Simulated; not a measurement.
# ZrO2 (Cubic zirconia, Fm-3m): modes against uniaxial strain along [001]

Aim: how do the optical modes of ZrO2 (Cubic zirconia, Fm-3m) shift and split under this strain?

Main program and level: unnamed code; DFT LDA, scalar-relativistic, plane waves, PAW; PAW set soft_1.

Report form: the programs' logs are mostly left out.

The database entry behind the starting cell differs from later determinations by our own check (about 0.5 % short), so it need not match the best structure at ambient conditions.

### Step 1. Starting point

Symmetry: Fm-3m, No. 225, cubic system. The conventional cell has a = 5.070 Å, b = 5.070 Å, c = 5.070 Å, α = 90.00°, β = 90.00°, γ = 90.00°. Nearest to O lie 4 Zr at 2.20 Å. Nearest to Zr lie 8 O at 2.20 Å. Farther neighbours and most contacts between anions are not listed.

### Step 2. Bringing the structure to rest

The cell and atoms are relaxed, since residual forces and stress would shift the frequencies.

The input, input.yaml:

```yaml
crystal:
  lattice:
    - [0.0, 2.535, 2.535]
    - [2.535, 0.0, 2.535]
    - [2.535, 2.535, 0.0]
  atoms:
    - { symbol: O, position: [0.25, 0.25, 0.25] }
    - { symbol: O, position: [0.75, 0.75, 0.75] }
    - { symbol: Zr, position: [0.0, 0.0, 0.0] }
kpoints:
  mp_grid: { grid: [8, 8, 8] }
hamiltonian:
  xc: lda
  pseudopotentials: { kind: paw, paw: { folder: soft_1 }, xc_functional: pbe }
scf:
  occupations: { method: gaussian, width: 0.02 }
output:
  forces: true
  stress: true
  eigenvalues: true
  write_density: true
  write_potential: true
  elf: true
  volumetric_format: npy
relax:
  adjacent_minimum: "off"
  f_tol: 0.005
  max_steps: 80
  cell: { stress_tol: 0.05 }
```

On the command line:

```console
dft run input.yaml --threads 4 --pin off --max-ram 10240MiB --backend cpu --events-out ev --progress --plain --runs-dir out
```

Run time: 19 s. Hardware: 4 threads of Intel Xeon at 2.50GHz (Skylake/Cascade Lake), shared host; peak memory 0.34 GiB.

The steps of the relaxation:

| step | energy less that of the first step (eV) | largest force component (eV/Å) | pressure (GPa) | volume (Å³) |
| --- | --- | --- | --- | --- |
| 1 | 0.0000 | 0.0000 | -6.63 | 32.58 |
| 2 | -0.0205 | 0.0000 | 1.36 | 31.61 |
| 3 | -0.0205 | 0.0000 | -0.05 | 31.77 |
| 4 | -0.0205 | 0.0000 | 0.00 | 31.77 |
| 5* | -0.0178 | 0.0000 | -0.16 | 31.77 |
| 6 | -0.0179 | 0.0000 | 0.00 | 31.75 |
| 7* | -0.0178 | 0.0000 | 0.00 | 31.75 |

Relaxation steps marked * repeat the geometry before them on a plane-wave basis chosen anew for their cell, so energy and pressure can jump there.

Forces are held to the 48 operations that the run works with; a distortion that breaks them can't arise in this run.

| conventional cell, symmetrised | before | after | change |
| --- | --- | --- | --- |
| a (Å) | 5.070 | 5.026 | -0.9 % |
| b (Å) | 5.070 | 5.026 | -0.9 % |
| c (Å) | 5.070 | 5.026 | -0.9 % |
| volume (Å³/atom) | 10.86 | 10.58 | -2.6 % |

Final coordinates:

```
O Zr
1.0
     0.00000    2.51324    2.51324
     2.51324    0.00000    2.51324
     2.51324    2.51324    0.00000
O Zr
2 1
Direct
  0.25000 0.25000 0.25000
  0.75000 0.75000 0.75000
  0.00000 0.00000 0.00000
```

This step gave:

```yaml
pressure: -0.003859 GPa
gap_on_the_k_mesh: 3.351 eV
volume_per_atom: 10.58 Å³
```

ELF in the ac plane of a cell with a along [110], b along [-110] and c along [001] of the cube at fractional y = 0.000, with atoms of O and Zr within 0.2 Å of it. It is the smooth field of the valence electrons, not physical close to the nuclei.

Values, 8 rows by 16 columns, each cell a mean:
```
0.64 0.64 0.30 0.48 0.53 0.35 0.51 0.67 0.64 0.64 0.30 0.48 0.53 0.35 0.51 0.67
0.29 0.23 0.63 0.70 0.61 0.73 0.35 0.26 0.29 0.23 0.63 0.70 0.61 0.73 0.35 0.26
0.04 0.22 0.65 0.72 0.70 0.74 0.38 0.06 0.04 0.22 0.65 0.72 0.70 0.74 0.38 0.06
0.02 0.08 0.22 0.34 0.36 0.27 0.11 0.03 0.02 0.08 0.22 0.34 0.36 0.27 0.11 0.03
0.02 0.10 0.34 0.52 0.54 0.43 0.20 0.04 0.02 0.10 0.34 0.52 0.54 0.43 0.20 0.04
0.04 0.23 0.69 0.70 0.61 0.76 0.41 0.07 0.04 0.23 0.69 0.70 0.61 0.76 0.41 0.07
0.48 0.33 0.54 0.72 0.70 0.68 0.32 0.42 0.48 0.33 0.54 0.72 0.70 0.68 0.32 0.42
0.49 0.68 0.30 0.31 0.35 0.22 0.57 0.63 0.49 0.68 0.30 0.31 0.35 0.22 0.57 0.63
```
Columns run along a (7.1 Å), rows up along c (5.0 Å), edges of the conventional cell, whose origin can differ from the input's. Atoms in or near the plane, at fractional coordinates: O at (0.25, 0.25), O at (0.75, 0.25), O at (0.25, 0.75), O at (0.75, 0.75), Zr at (0.00, 0.00), Zr at (0.50, 0.00).

Valence density in the ac plane of a cell with a along [110], b along [-110] and c along [001] of the cube at fractional y = 0.000, with atoms of O and Zr within 0.2 Å of it. It is the smooth field of the valence electrons, not physical close to the nuclei.

Values in e/Å³, 8 rows by 16 columns, each cell a mean:
```
3.6 2.1 0.6 0.7 0.8 0.5 1.3 3.2 3.6 2.1 0.6 0.7 0.8 0.5 1.3 3.2
0.6 0.4 1.0 4.3 5.6 1.9 0.5 0.5 0.6 0.4 1.0 4.3 5.6 1.9 0.5 0.5
0.1 0.1 0.7 3.1 4.0 1.3 0.3 0.1 0.1 0.1 0.7 3.1 4.0 1.3 0.3 0.1
0.0 0.1 0.2 0.4 0.4 0.2 0.1 0.0 0.0 0.1 0.2 0.4 0.4 0.2 0.1 0.0
0.0 0.1 0.2 0.6 0.8 0.4 0.1 0.0 0.0 0.1 0.2 0.6 0.8 0.4 0.1 0.0
0.1 0.2 0.9 4.3 5.6 1.8 0.3 0.1 0.1 0.2 0.9 4.3 5.6 1.8 0.3 0.1
1.2 0.7 0.9 3.2 4.0 1.5 0.6 1.0 1.2 0.7 0.9 3.2 4.0 1.5 0.6 1.0
3.9 2.6 0.6 0.4 0.4 0.4 1.6 3.8 3.9 2.6 0.6 0.4 0.4 0.4 1.6 3.8
```
Columns run along a (7.1 Å), rows up along c (5.0 Å), edges of the conventional cell, whose origin can differ from the input's. Atoms in or near the plane, at fractional coordinates: O at (0.25, 0.25), O at (0.75, 0.25), O at (0.25, 0.75), O at (0.75, 0.75), Zr at (0.00, 0.00), Zr at (0.50, 0.00).

Electrostatic potential energy in the ac plane of a cell with a along [110], b along [-110] and c along [001] of the cube at fractional y = 0.000, with atoms of O and Zr within 0.2 Å of it. With pseudopotentials it is smooth inside the atoms' cores, unlike the true potential.

Ten even steps from '0' (-48 eV) to '9' (17 eV), each cell a mean:
```
01489996200148999620
23787688522378768852
67873358866787335886
99962248999996224899
99985469999998546999
99999899999999989999
99999999999999999999
99999999999999999999
99997689999999768999
99973359999997335999
88962248988896224898
46875468744687546874
02688897310268889731
00489996200048999620
```
Columns run along a (7.1 Å; values clipped at the 3rd and 97th percentile), rows up along c (5.0 Å), edges of the conventional cell, whose origin can differ from the input's. Atoms in or near the plane, at fractional coordinates: O at (0.25, 0.25), O at (0.75, 0.25), O at (0.25, 0.75), O at (0.75, 0.75), Zr at (0.00, 0.00), Zr at (0.50, 0.00).

In this step the volume went from 10.86 to 10.58 Å³/atom.

### Step 3. Tight relaxation

Phonons need small forces and stress, so the relaxation is finished with tight tolerances on 8×8×8 k points.

input.yaml, the sections that differ from step 2:

```yaml
crystal:
  lattice:
    - [0.0, 2.5132368713, 2.5132368713]
    - [2.5132368713, 0.0, 2.5132368713]
    - [2.5132368713, 2.5132368713, 0.0]
  atoms:
    - { symbol: O, position: [0.25, 0.25, 0.25] }
    - { symbol: O, position: [0.75, 0.75, 0.75] }
    - { symbol: Zr, position: [0.0, 0.0, 0.0] }
scf:
  occupations: { method: fixed }
output:
  forces: true
  stress: true
  eigenvalues: true
relax:
  adjacent_minimum: "off"
  f_tol: 0.001
  max_steps: 60
  cell: { stress_tol: 0.01 }
# kpoints, hamiltonian: as in step 2
```

Elapsed: 5.7 s, on 4 threads; peak memory 0.31 GiB.

Little changed from the start: no atom moved by 0.005 Å and no cell edge by 0.1 %.

Numbers from this step:

```
pressure : -0.003865 GPa
```

The forces vanish by symmetry and the pressure is -0.004 GPa, within the tolerances set. The cell now holds 10.58 Å³/atom.

### Step 4. Modes at rest

The modes at rest are the reference of the series, and the response to a field gives the dielectric tensor and the Born charges.

input.yaml, as its differences from that of step 3:

```diff
@@ -17,9 +17,6 @@
 output:
-  forces: true
-  stress: true
   eigenvalues: true
-relax:
-  adjacent_minimum: "off"
-  f_tol: 0.001
-  max_steps: 60
-  cell: { stress_tol: 0.01 }
+phonons:
+  method: dfpt
+  dielectric: true
+  rigid_motions: translations
```

The job ended after 31 s (4 threads; peak memory 0.49 GiB; 44 s of CPU time).

This step gave:

```yaml
sum_rule_residual_before_enforcement: 1.06e-4 eV/Å²
miss_of_the_charge_sum_rule: 2.19e-6 e
point_group: m-3m
highest_optical_mode_at_the_zone_centre_no_lo_to_term: 580.3 cm⁻¹
lowest_optical_zone_centre_mode: 262.4 cm⁻¹
mean_high_frequency_dielectric_constant: 5.801
largest_born_charge_third_of_the_trace: 5.743 e
mean_static_dielectric_constant: 37.14
top_of_the_zone_centre_spectrum_with_the_field: 664.0 cm⁻¹
```

Without the LO-TO term. Patterns of degenerate modes are one choice out of their space. Modes at Γ, with each element's share of the kinetic energy:

| mode | frequency (cm⁻¹) | symmetry | O % | Zr % |
| --- | --- | --- | --- | --- |
| 1 | 0.0 | acoustic | 26 | 74 |
| 2 | 0.0 | acoustic | 26 | 74 |
| 3 | 0.0 | acoustic | 26 | 74 |
| 4 | 262.4 | T1u | 74 | 26 |
| 5 | 262.4 | T1u | 74 | 26 |
| 6 | 262.4 | T1u | 74 | 26 |
| 7 | 580.3 | T2g | 100 | 0 |
| 8 | 580.3 | T2g | 100 | 0 |
| 9 | 580.3 | T2g | 100 | 0 |

Displacements in mode 4 (262.4 cm⁻¹), the largest set to 1:
```
O1   0.00 -0.35  1.00
O2   0.00 -0.35  1.00
Zr3  0.00  0.12 -0.35
```

Displacements in mode 8 (580.3 cm⁻¹), the largest set to 1:
```
O1   0.00 -0.07 -1.00
O2   0.00  0.07  1.00
Zr3  0.00  0.00  0.00
```

Optical modes at the zone centre, without and with the macroscopic field of the longitudinal modes; each column is sorted by frequency, so a row need not hold one and the same mode. Modes with and without the field, by row:

| rank among optical modes | no field (cm⁻¹) | q along (1, 0, 0) (cm⁻¹) |
| --- | --- | --- |
| 1 | 262.4 | 262.4 |
| 2 | 262.4 | 262.4 |
| 3 | 262.4 | 580.3 |
| 4 | 580.3 | 580.3 |
| 5 | 580.3 | 580.3 |
| 6 | 580.3 | 664 |

Born charge (rows field, columns displacement) (e), principal values of the symmetric part by kind of site:

| atom | atoms with these values | low | middle | high | mean |
| --- | --- | --- | --- | --- | --- |
| O1 | 2 | -2.87 | -2.87 | -2.87 | -2.87 |
| Zr3 | 1 | 5.74 | 5.74 | 5.74 | 5.74 |

In full for O1:

```
-2.87  0.00  0.00
 0.00 -2.87  0.00
 0.00  0.00 -2.87
```

High-frequency dielectric tensor:

```
5.80 0.00 0.00
0.00 5.80 0.00
0.00 0.00 5.80
```

Static dielectric tensor (ions relaxed, fixed cell):

```
37.14  0.00  0.00
 0.00 37.14  0.00
 0.00  0.00 37.14
```

Transverse modes. Lines of the infrared spectrum (strongest = 100):

| position (cm⁻¹) | label | relative intensity |
| --- | --- | --- |
| 262 | T1u | 100 |
| 580 | T2g | 0.0 |

Before it was imposed, the acoustic sum rule was missed by 1.1e-4 eV/Å² and the charge sum rule by 2.2e-6 e. Small misses are needed for a sound result but don't prove that mesh and cutoff are converged. The lowest optical mode is real, 262 cm⁻¹.

### Step 5. A member of the series: uniaxial strain of +4 % along [001]

The cell takes a uniaxial strain of +4 % along [001]. The strained length and the angles are held, while the rest of the cell and the atoms relax.

input.yaml, the sections that differ from step 4:

```yaml
crystal:
  lattice:
    - [0.0, 2.5012690974, 2.6137663461]
    - [2.5012690974, 0.0, 2.6137663461]
    - [2.5012690974, 2.5012690974, 0.0]
  atoms:
    - { symbol: O, position: [0.25, 0.25, 0.25] }
    - { symbol: O, position: [0.75, 0.75, 0.75] }
    - { symbol: Zr, position: [0.0, 0.0, 0.0] }
  conventional_axes: [[-1, 1, 1], [1, -1, 1], [1, 1, -1]]
output:
  forces: true
  stress: true
  eigenvalues: true
relax:
  adjacent_minimum: "off"
  f_tol: 0.001
  max_steps: 60
  cell: { stress_tol: 0.01, fix: [c, angles] }
# kpoints, hamiltonian, scf: as in step 4
# phonons: removed
```

Wall time 18 s (4 threads); peak memory 0.35 GiB; 26 s of CPU time.

Relaxation path:

| step | energy less that of the first step (eV) | largest force component (eV/Å) | pressure (GPa) | volume (Å³) |
| --- | --- | --- | --- | --- |
| 1 | 0.0000 | 0.0000 | -7.46 | 32.71 |
| 2 | -0.0007 | 0.0000 | -6.47 | 32.58 |
| 3 | -0.0006 | 0.0000 | -6.76 | 32.61 |
| 4* | -0.0003 | 0.0000 | -6.78 | 32.61 |
| 5 | -0.0003 | 0.0000 | -6.76 | 32.61 |
| 6* | -0.0003 | 0.0000 | -6.76 | 32.61 |

Relaxation steps marked * repeat the geometry before them on a plane-wave basis chosen anew for their cell, so energy and pressure can jump there.

The run keeps the 16 symmetry operations that it works with, so distortions that break them were not tested.

| conventional cell, symmetrised | before | after | change |
| --- | --- | --- | --- |
| a (Å) | 3.537 | 3.532 | -0.1 % |
| b (Å) | 3.537 | 3.532 | -0.1 % |
| c (Å) | 5.228 | 5.228 | -0.0 % |
| volume (Å³/atom) | 10.90 | 10.87 | -0.3 % |

Final coordinates:

```xyz
3
Lattice="0.0000 2.4977 2.6138 2.4977 0.0000 2.6138 2.4977 2.4977 0.0000" Properties=species:S:1:pos:R:3 pbc="T T T"
O     1.2488    1.2488    1.3069
O     3.7465    3.7465    3.9206
Zr    0.0000    0.0000    0.0000
```

Numbers from this step:

| Quantity | Value |
| --- | --- |
| pressure | -6.764 GPa |
| gap on the k-mesh | 2.815 eV |
| volume per atom | 10.87 Å³ |

The forces vanish by symmetry.

The cell shrank by 0.3 % in volume.

### Step 6. Zone-centre modes of the member: uniaxial strain of +4 % along [001]

The zone-centre modes follow for uniaxial strain of +4 % along [001], with the response to a field.

input.yaml, the sections that differ from step 5:

```yaml
crystal:
  lattice:
    - [0.0, 2.4976568152, 2.6137663461]
    - [2.4976568152, 0.0, 2.6137663461]
    - [2.4976568152, 2.4976568152, 0.0]
  atoms:
    - { symbol: O, position: [0.25, 0.25, 0.25] }
    - { symbol: O, position: [0.75, 0.75, 0.75] }
    - { symbol: Zr, position: [0.0, 0.0, 0.0] }
output:
  eigenvalues: true
phonons:
  method: dfpt
  dielectric: true
  rigid_motions: translations
# kpoints, hamiltonian, scf: as in step 5
# relax: removed
```

Elapsed: 95 s, on 4 threads; peak memory 0.79 GiB; 3.6 min of CPU time.

This step gave:

- sum-rule residual before enforcement: 1.62e-4 eV/Å²
- miss of the charge sum rule: 1.24e-6 e
- point group: 4/mmm
- highest optical mode at the zone centre (no LO-TO term): 579.4 cm⁻¹
- lowest optical zone-centre mode: 221.9 cm⁻¹
- mean high-frequency dielectric constant: 5.863
- largest Born charge (third of the trace): 5.747 e
- mean static dielectric constant: 46.76
- top of the zone-centre spectrum with the field: 648.8 cm⁻¹

Without the LO-TO term. Patterns of degenerate modes are one choice out of their space. The modes at Γ (shares of kinetic energy by element, %):

| mode | frequency (cm⁻¹) | symmetry | O % | Zr % |
| --- | --- | --- | --- | --- |
| 1 | 0.0 | acoustic | 26 | 74 |
| 2 | 0.0 | acoustic | 26 | 74 |
| 3 | 0.0 | acoustic | 26 | 74 |
| 4 | 221.9 | A2u | 74 | 26 |
| 5 | 229.8 | Eu | 74 | 26 |
| 6 | 229.8 | Eu | 74 | 26 |
| 7 | 505.3 | B1g | 100 | 0 |
| 8 | 579.4 | Eg | 100 | 0 |
| 9 | 579.4 | Eg | 100 | 0 |

Displacements in mode 4 (221.9 cm⁻¹), the largest set to 1:
```
O1   0.00  0.00  1.00
O2   0.00  0.00  1.00
Zr3  0.00  0.00 -0.35
```

Displacements in mode 9 (579.4 cm⁻¹), the largest set to 1:
```
O1  -1.00  0.00  0.00
O2   1.00  0.00  0.00
Zr3  0.00  0.00  0.00
```

Transverse modes. Lines of the infrared spectrum (strongest = 100):

| position (cm⁻¹) | label | relative intensity |
| --- | --- | --- |
| 222 | A2u | 56 |
| 230 | Eu | 100 |
| 505 | B1g | 0.0 |
| 579 | Eg | 0.0 |

Without the LO-TO term the lowest optical mode is real, 222 cm⁻¹, and the highest lies at 579.4 cm⁻¹.

### Step 7. Relaxation of a member: uniaxial strain of -4 % along [001]

The cell takes a uniaxial strain of -4 % along [001]. The strained length and the angles are held, while the rest of the cell and the atoms relax.

input.yaml, the sections that differ from step 6:

```yaml
crystal:
  lattice:
    - [0.0, 2.5267657239, 2.4127073965]
    - [2.5267657239, 0.0, 2.4127073965]
    - [2.5267657239, 2.5267657239, 0.0]
  atoms:
    - { symbol: O, position: [0.25, 0.25, 0.25] }
    - { symbol: O, position: [0.75, 0.75, 0.75] }
    - { symbol: Zr, position: [0.0, 0.0, 0.0] }
  conventional_axes: [[-1, 1, 1], [1, -1, 1], [1, 1, -1]]
output:
  forces: true
  stress: true
  eigenvalues: true
relax:
  adjacent_minimum: "off"
  f_tol: 0.001
  max_steps: 60
  cell: { stress_tol: 0.01, fix: [c, angles] }
# kpoints, hamiltonian, scf: as in step 6
# phonons: removed
```

Run time: 20 s. Hardware: 4 threads; peak memory 0.34 GiB; 25 s of CPU time.

The steps of the relaxation:

| step | energy less that of the first step (eV) | largest force component (eV/Å) | pressure (GPa) | volume (Å³) |
| --- | --- | --- | --- | --- |
| 1 | 0.0000 | 0.0000 | 8.76 | 30.81 |
| 2 | 0.0001 | 0.0000 | 7.34 | 30.95 |
| 3 | 0.0000 | 0.0000 | 7.60 | 30.92 |
| 4* | -0.0006 | 0.0000 | 7.63 | 30.92 |
| 5 | -0.0006 | 0.0000 | 7.61 | 30.93 |
| 6* | -0.0006 | 0.0000 | 7.61 | 30.93 |

Relaxation steps marked * repeat the geometry before them on a plane-wave basis chosen anew for their cell, so energy and pressure can jump there.

The run keeps the 16 symmetry operations that it works with, so distortions that break them were not tested.

| conventional cell, symmetrised | before | after | change |
| --- | --- | --- | --- |
| a (Å) | 3.573 | 3.580 | +0.2 % |
| b (Å) | 3.573 | 3.580 | +0.2 % |
| c (Å) | 4.825 | 4.825 | +0.0 % |
| volume (Å³/atom) | 10.27 | 10.31 | +0.4 % |

The relaxed structure:

```xyz
3
Lattice="0.0000 2.5316 2.4127 2.5316 0.0000 2.4127 2.5316 2.5316 0.0000" Properties=species:S:1:pos:R:3 pbc="T T T"
O     1.2658    1.2658    1.2064
O     3.7974    3.7974    3.6191
Zr    0.0000    0.0000    0.0000
```

Numbers from this step:

| Property | Result |
| --- | --- |
| pressure | 7.607 GPa |
| gap on the k-mesh | 2.754 eV |
| volume per atom | 10.31 Å³ |

The forces vanish by symmetry.

The cell grew by 0.4 % in volume.

(Part 1 of 2 ends here.)

[Logs are printed without paths, hosts, clocks, repeated set-up lines and the standing remarks that a program may print on its own settings, such as how far it seeks lower states.]

[Hosts, paths, dates, database ids (printed as entryN), source tags and the programs' standing remarks are cut or masked in the printed files.]
